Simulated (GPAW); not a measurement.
# Ag L₃-edge XANES of AgO (I4_1/a)

What does one-electron theory with a core hole give for the Ag L₃ edge of AgO (I4_1/a)?

Main program and level: GPAW 26.7.0; X-ray absorption from dipole matrix elements to empty bands, plane-wave PAW LDA.

Most raw output is cut from this account.

## 1. Set-up

It takes space group I4_1/a (No. 88, tetragonal). Conventional cell: a = 6.833 Å, b = 6.833 Å, c = 9.122 Å, α = 90.00°, β = 90.00°, γ = 90.00°. Ag has 2 O at 2.17 Å nearest. Nearest to Ag lie 4 O at 2.02 Å. Nearest to O lie 3 Ag at 2.02 to 2.17 Å. Farther neighbours and most contacts between anions are not listed.

## 2. The field without a hole

A plain self-consistent run shows whether there is a gap, which decides the set-up of the core-hole run.

Input file scf.py:

```python
import numpy as np
from ase import Atoms
from ase.parallel import parprint, paropen
from gpaw import GPAW, PW, FermiDirac, Mixer, MixerDif, setup_paths
from gpaw.test import gen
setup_paths.insert(0, '.')
gen('Ag', name='nch2p', xcname='LDA', corehole=(2, 1, 0), write_xml=True)
from gpaw.mpi import world
world.barrier()

atoms = Atoms('Ag8O8',
    cell=[[-3.4165, 3.4165, 4.561],
     [3.4165, -3.4165, 4.561],
     [3.4165, 3.4165, -4.561]],
    scaled_positions=[[0.375, 0.125, 0.75],
     [0.375, 0.625, 0.75],
     [0.375, 0.625, 0.25],
     [0.875, 0.625, 0.25],
     [0.875, 0.625, 0.75],
     [0.875, 0.125, 0.75],
     [0.875, 0.125, 0.25],
     [0.375, 0.125, 0.25],
     [0.742, 0.3992, 0.8168],
     [0.6752, 0.992, 0.8428],
     [0.5824, 0.9252, 0.1832],
     [0.1492, 0.8324, 0.1572],
     [0.008, 0.8508, 0.6832],
     [0.0748, 0.258, 0.6572],
     [0.1676, 0.3248, 0.3168],
     [0.6008, 0.4176, 0.3428]],
    pbc=True)
atoms.calc = calc = GPAW(legacy_gpaw=True, mode=PW(500, force_complex_dtype=True), xc='LDA', setups={0: 'nch2p'},
    kpts={'size': (3, 3, 3), 'gamma': True}, occupations=FermiDirac(0.05),
    charge=0, mixer=Mixer(0.1, 5, 50), maxiter=150,
    convergence={'density': 0.0001, 'eigenstates': 1e-6}, txt='scf.txt')
energy = atoms.get_potential_energy() + calc.get_reference_energy()
ef = calc.get_fermi_level()
out = dict(energy=energy, fermi=ef, forces=atoms.get_forces().tolist())
parprint(f'all-electron energy {energy:.4f} eV, Fermi level {ef:.4f} eV')
ev = np.array([[calc.get_eigenvalues(k, s) for k in range(len(calc.get_ibz_k_points()))] for s in range(calc.get_number_of_spins())])
out['homo'], out['lumo'], out['counts'] = ev[ev < ef].max(), ev[ev > ef].min(), sorted(set((ev < ef).sum((0, 2)).tolist()))
out['filled'] = (ev[:, 0] < ef).sum(1).tolist()
import json
with paropen('out.json', 'w') as f:
    json.dump(out, f)
```

On the command line:

```sh
OMP_NUM_THREADS=1 mpirun -n 4 gpaw python scf.py
```

It took 69 s on 4 MPI ranks of Arm Neoverse V2, shared host; peak memory 0.38 GiB; 4.6 min of CPU time.

The mesh shows a gap of only 0.22 eV, so the system is treated as a metal and the core electron is put at the Fermi level (neutral cell).

## 3. Reference energy of the cell

The photon energy needs a difference of total energies, so the cell and mesh of the coming hole run are first run without a hole.

Changes to scf.py since step 2:

```diff
@@ -32,3 +32,3 @@
 atoms.calc = calc = GPAW(legacy_gpaw=True, mode=PW(500, force_complex_dtype=True), xc='LDA', setups={0: 'nch2p'},
-    kpts={'size': (3, 3, 3), 'gamma': True}, occupations=FermiDirac(0.05),
+    kpts={'size': (4, 4, 4), 'gamma': True}, occupations=FermiDirac(0.1),
     charge=0, mixer=Mixer(0.1, 5, 50), maxiter=150,
```

Wall time 2.5 min (4 MPI ranks); peak memory 0.47 GiB; 9.9 min of CPU time.

Reference energy: -1172016.260 eV with the cores included.

## 4. Spectrum with XCH, Ag atom 1

The holes are 6.6 Å apart. In GPAW the data set carries the hole's charge, so charge=0 means a charged cell and charge=-1 a neutral one. The excited electron is kept in the cell, where it fills the lowest empty states and screens the hole. After the field has converged, empty bands are computed with the density fixed and the dipole matrix elements are summed.

The absorber has 2 O at 2.17 Å (linear, site symmetry -1).

Input file xas.py:

```python
import numpy as np
from ase import Atoms
from ase.parallel import parprint, paropen
from gpaw import GPAW, PW, FermiDirac, Mixer, MixerDif, setup_paths
from gpaw.test import gen
setup_paths.insert(0, '.')
gen('Ag', name='fch2p', xcname='LDA', corehole=(2, 1, 1), write_xml=True)
from gpaw.mpi import world
world.barrier()

atoms = Atoms('Ag8O8',
    cell=[[-3.4165, 3.4165, 4.561],
     [3.4165, -3.4165, 4.561],
     [3.4165, 3.4165, -4.561]],
    scaled_positions=[[0.375, 0.125, 0.75],
     [0.375, 0.625, 0.75],
     [0.375, 0.625, 0.25],
     [0.875, 0.625, 0.25],
     [0.875, 0.625, 0.75],
     [0.875, 0.125, 0.75],
     [0.875, 0.125, 0.25],
     [0.375, 0.125, 0.25],
     [0.742, 0.3992, 0.8168],
     [0.6752, 0.992, 0.8428],
     [0.5824, 0.9252, 0.1832],
     [0.1492, 0.8324, 0.1572],
     [0.008, 0.8508, 0.6832],
     [0.0748, 0.258, 0.6572],
     [0.1676, 0.3248, 0.3168],
     [0.6008, 0.4176, 0.3428]],
    pbc=True)
atoms.calc = calc = GPAW(legacy_gpaw=True, mode=PW(500, force_complex_dtype=True), xc='LDA', setups={0: 'fch2p'},
    kpts={'size': (4, 4, 4), 'gamma': True}, occupations=FermiDirac(0.1),
    charge=-1, mixer=Mixer(0.1, 5, 50), maxiter=150,
    convergence={'density': 0.0001, 'eigenstates': 1e-6}, txt='scf.txt')
energy = atoms.get_potential_energy() + calc.get_reference_energy()
ef = calc.get_fermi_level()
out = dict(energy=energy, fermi=ef, forces=atoms.get_forces().tolist())
parprint(f'all-electron energy {energy:.4f} eV, Fermi level {ef:.4f} eV')
ev = np.array([[calc.get_eigenvalues(k, s) for k in range(len(calc.get_ibz_k_points()))] for s in range(calc.get_number_of_spins())])
out['homo'], out['lumo'], out['counts'] = ev[ev < ef].max(), ev[ev > ef].min(), sorted(set((ev < ef).sum((0, 2)).tolist()))
out['filled'] = (ev[:, 0] < ef).sum(1).tolist()

from ase.units import Ha
from gpaw.xas import dipole_matrix_elements
nb = int(calc.get_number_of_electrons() / 2) + 129
top, nb = nb, nb + 8 + nb // 12
nscf = calc.fixed_density(kpts={'size': (4, 4, 4), 'gamma': True}, nbands=nb,
    convergence={'bands': top, 'eigenstates': 1e-5}, maxiter=60, txt='nscf.txt')
cell = atoms.cell.array
ops = [cell.T @ U.T @ np.linalg.inv(cell.T) for U in nscf.wfs.kd.symmetry.op_scc]
E = np.arange(-6, 34, 0.1)
fwhm = np.interp(E, [4, 25], [2.4, 3.5])
Y, X, zero, highest = 0, 0, 1e9, 1e9
for spin in range(nscf.get_number_of_spins()):
    wfs = nscf.wfs
    A = dipole_matrix_elements(wfs.setups[0])
    eps = np.zeros((wfs.kd.nibzkpts, nb))
    d = np.zeros((3, A.shape[1], wfs.kd.nibzkpts, nb), complex)
    for kpt in wfs.kpt_u:
        if kpt.s == spin and 0 in kpt.P_ani:
            eps[kpt.k] = kpt.eps_n * Ha
            d[:, :, kpt.k] = (kpt.weight * wfs.nspins / 2) ** 0.5 * np.inner(A, kpt.P_ani[0])
    world.sum(eps)
    world.sum(d)
    T = np.einsum('amkn,bmkn->abkn', d, d.conj()).real
    T = sum(np.einsum('ai,ijkn,bj->abkn', R, T, R) for R in ops) / len(ops)
    empty = eps > ef
    zero, highest = min(zero, eps[empty].min()), min(highest, eps[:, top - 1].min())
    lines = [(eps, T, empty)] if spin == 0 else lines + [(eps, T, empty)]
for eps, T, empty in lines:
    f = np.einsum('aakn->akn', T).reshape(3, -1)
    x = eps.ravel() - zero
    w = np.interp(x, E, fwhm) / 2.35482
    g = np.exp(-0.5 * ((E[:, None] - x) / w) ** 2) / (w * (2 * np.pi) ** 0.5)
    Y = Y + (f * empty.ravel()) @ g.T
    X = X + (f * ~empty.ravel()) @ g.T
out.update(E=E.round(2).tolist(), xas=Y.tolist(), xes=X.tolist(), zero=zero, valid=highest - zero, nk=len(eps), nb=nb)
for i in range(0, len(E), 10):
    parprint(f'{E[i]:7.2f}', *(f'{v:10.3e}' for v in Y[:, i]))
import json
with paropen('out.json', 'w') as f:
    json.dump(out, f)
```

On the command line:

```sh
OMP_NUM_THREADS=1 mpirun -n 4 gpaw python xas.py
```

It took 8.3 min on 4 MPI ranks; peak memory 0.79 GiB; 33 min of CPU time.

The Ag L₃ spectrum, Ag atom 1, excited-electron core hole (neutral cell) (energy from the lowest empty level; intensity scaled to a mean of 1 over the first 20 eV; polarised curves are means over the symmetry-equivalent atoms):

```tsv
E (eV)	isotropic	ε ⊥ c	ε ∥ c
-2.0	0.02	0.02	0.02
-1.0	0.10	0.11	0.10
0.0	0.30	0.30	0.28
1.0	0.49	0.50	0.47
2.0	0.57	0.57	0.57
3.0	0.50	0.48	0.54
4.0	0.44	0.40	0.52
5.0	0.47	0.42	0.58
6.0	0.57	0.51	0.68
7.0	0.66	0.61	0.75
8.0	0.69	0.68	0.73
9.0	0.71	0.72	0.69
10.0	0.74	0.77	0.68
11.0	0.79	0.82	0.74
12.0	0.89	0.89	0.89
13.0	1.02	0.97	1.11
14.0	1.20	1.11	1.38
15.0	1.48	1.35	1.73
16.0	1.81	1.66	2.10
17.0	2.02	1.89	2.28
18.0	2.04	1.96	2.20
19.0	1.90	1.88	1.93
20.0	1.67	1.71	1.61
21.0	1.53	1.59	1.39
22.0	1.50	1.58	1.34
23.0	1.50	1.57	1.37
24.0	1.48	1.53	1.37
25.0	1.45	1.50	1.36
26.0	1.47	1.51	1.38
27.0	1.49	1.53	1.41
28.0	1.47	1.50	1.40
29.0	1.40	1.43	1.36
30.0	1.37	1.39	1.33
31.0	1.41	1.43	1.37
32.0	1.51	1.53	1.47
```

Main maxima below 30 eV (height): 2.0 eV (0.57), 17.6 eV (2.05) and 27.0 eV (1.49). At an L edge the dipole rule selects empty d (and weakly s) states on the absorber, and this run shows no strong white line at the onset.

The energy difference (zero at 3395 eV) isn't read as a photon energy: for so heavy an absorber the terms left out (core spin–orbit splitting, the hole's spin, the functional's error) amount to tens of eV or more.

## 5. Spectrum with XCH, Ag atom 5

The holes are 6.6 Å apart. The excited electron is kept in the cell, where it fills the lowest empty states and screens the hole. After the field has converged, empty bands are computed with the density fixed and the dipole matrix elements are summed.

The absorber has 4 O at 2.02 Å (square planar, site symmetry -1).

Changes to xas.py since step 4:

```diff
@@ -31,3 +31,3 @@
     pbc=True)
-atoms.calc = calc = GPAW(legacy_gpaw=True, mode=PW(500, force_complex_dtype=True), xc='LDA', setups={0: 'fch2p'},
+atoms.calc = calc = GPAW(legacy_gpaw=True, mode=PW(500, force_complex_dtype=True), xc='LDA', setups={4: 'fch2p'},
     kpts={'size': (4, 4, 4), 'gamma': True}, occupations=FermiDirac(0.1),
@@ -56,3 +56,3 @@
     wfs = nscf.wfs
-    A = dipole_matrix_elements(wfs.setups[0])
+    A = dipole_matrix_elements(wfs.setups[4])
     eps = np.zeros((wfs.kd.nibzkpts, nb))
@@ -60,5 +60,5 @@
     for kpt in wfs.kpt_u:
-        if kpt.s == spin and 0 in kpt.P_ani:
+        if kpt.s == spin and 4 in kpt.P_ani:
             eps[kpt.k] = kpt.eps_n * Ha
-            d[:, :, kpt.k] = (kpt.weight * wfs.nspins / 2) ** 0.5 * np.inner(A, kpt.P_ani[0])
+            d[:, :, kpt.k] = (kpt.weight * wfs.nspins / 2) ** 0.5 * np.inner(A, kpt.P_ani[4])
     world.sum(eps)
```

Elapsed: 8.4 min, on 4 MPI ranks; peak memory 0.8 GiB.

The Ag L₃ spectrum, Ag atom 5, excited-electron core hole (neutral cell) (energy from the lowest empty level; intensity scaled to a mean of 1 over the first 20 eV; polarised curves are means over the symmetry-equivalent atoms):

```tsv
E (eV)	isotropic	ε ⊥ c	ε ∥ c
-2.0	0.13	0.10	0.19
-1.0	0.65	0.50	0.95
0.0	1.37	1.06	1.99
1.0	1.26	1.00	1.78
2.0	0.65	0.58	0.79
3.0	0.44	0.47	0.37
4.0	0.53	0.60	0.38
5.0	0.67	0.79	0.41
6.0	0.80	1.01	0.39
7.0	0.87	1.14	0.34
8.0	0.81	1.06	0.32
9.0	0.72	0.90	0.38
10.0	0.70	0.81	0.50
11.0	0.72	0.78	0.61
12.0	0.77	0.81	0.69
13.0	0.84	0.87	0.78
14.0	0.91	0.93	0.88
15.0	1.02	1.02	1.02
16.0	1.19	1.17	1.22
17.0	1.44	1.41	1.50
18.0	1.79	1.75	1.89
19.0	2.15	2.08	2.30
20.0	2.32	2.24	2.47
21.0	2.18	2.14	2.28
22.0	1.90	1.90	1.90
23.0	1.66	1.71	1.57
24.0	1.49	1.57	1.33
25.0	1.36	1.46	1.17
26.0	1.28	1.37	1.11
27.0	1.24	1.30	1.13
28.0	1.22	1.25	1.17
29.0	1.23	1.23	1.22
30.0	1.27	1.27	1.27
31.0	1.37	1.36	1.38
32.0	1.52	1.50	1.56
```

Main maxima below 30 eV (height): 0.4 eV (1.45), 7.0 eV (0.87) and 20.0 eV (2.32). 

## 6. The sites side by side

```tsv
atom	surroundings	onset shift (eV)	energy of the highest intensity below 24 eV
1	2 O at 2.17 Å (linear, site symmetry -1)	+0.00	17.6
5	4 O at 2.02 Å (square planar, site symmetry -1)	+0.59	20.0
```

On one energy scale, from the first site's zero:

```tsv
E (eV)	atom 1	atom 5
-2.0	0.02	0.03
-1.0	0.10	0.28
0.0	0.30	0.98
1.0	0.49	1.45
2.0	0.57	1.00
3.0	0.50	0.50
4.0	0.44	0.46
5.0	0.47	0.59
6.0	0.57	0.72
7.0	0.66	0.85
8.0	0.69	0.86
9.0	0.71	0.77
10.0	0.74	0.71
11.0	0.79	0.71
12.0	0.89	0.74
13.0	1.02	0.79
14.0	1.20	0.87
15.0	1.48	0.95
16.0	1.81	1.08
17.0	2.02	1.28
18.0	2.04	1.58
19.0	1.90	1.95
20.0	1.67	2.26
21.0	1.53	2.29
22.0	1.50	2.07
23.0	1.50	1.79
24.0	1.48	1.58
25.0	1.45	1.43
26.0	1.47	1.32
27.0	1.49	1.26
28.0	1.47	1.23
29.0	1.40	1.22
30.0	1.37	1.24
31.0	1.41	1.30
32.0	1.51	1.42
```

## 7. Outcome

```yaml
absorber_and_edge: Ag L₃, atom 1 of the ground-state input (counted from 1)
surroundings: 2 O at 2.17 Å (linear, site symmetry -1)
highest_intensity_below_24_ev: 17.6 eV above the zero, height 2.05
```

**Reading.** The Ag L₃ edge of atom 1, with 2 O at 2.17 Å (linear, site symmetry -1), has its highest intensity of the first 24 eV at 17.6 eV above the zero, 2.1 times the mean level of the first 20 eV (Gaussian full width 2.4 eV up to 4 eV, rising linearly to 3.5 eV at 25 eV). The Ag L₃ spectra of the 2 sites differ in shape by up to 31 % r.m.s. after the best shift, and their zeros spread over 0.59 eV. At the Ag L₃ edge of atom 1 polarisation matters most near 16.2 eV, where the curves differ by 0.4 on this scale. 1 further run of this session is left out of this account as redundant. Only the L₃ part is meant: spin–orbit coupling of the core level isn't computed and the L₂ copy isn't added. The script folds with a Gaussian, whereas the core hole's own line is a Lorentzian, so the onset is too steep and the first peak too high. The unit cell's mesh shows no gap over 0.35 eV. That is right for a metallic compound; for a small-gap or correlated insulator it would be the fault of the functional or of the assumed magnetic order, and the hole would be screened too well. Lifetime broadening is put in by hand, and intensities beyond about 20 eV depend on it and on the partial waves. The structure is a published determination, not relaxed.

[Logs are printed without paths, hosts, clocks, repeated set-up lines and the standing remarks that a program may print on its own settings, such as how far it seeks lower states.]

[Hosts, paths, dates, database ids (printed as entryN), source tags and the programs' standing remarks are cut or masked in the printed files.]

[Lists of maxima count a maximum above −3 eV only where it reaches 4 % of the highest in the window and stands out from its surroundings by 2 % of it (1.5 % where it reaches 55 %); shoulders and weaker maxima are passed over, and of the rest the first, up to two pre-edge ones and the few strongest are named.]
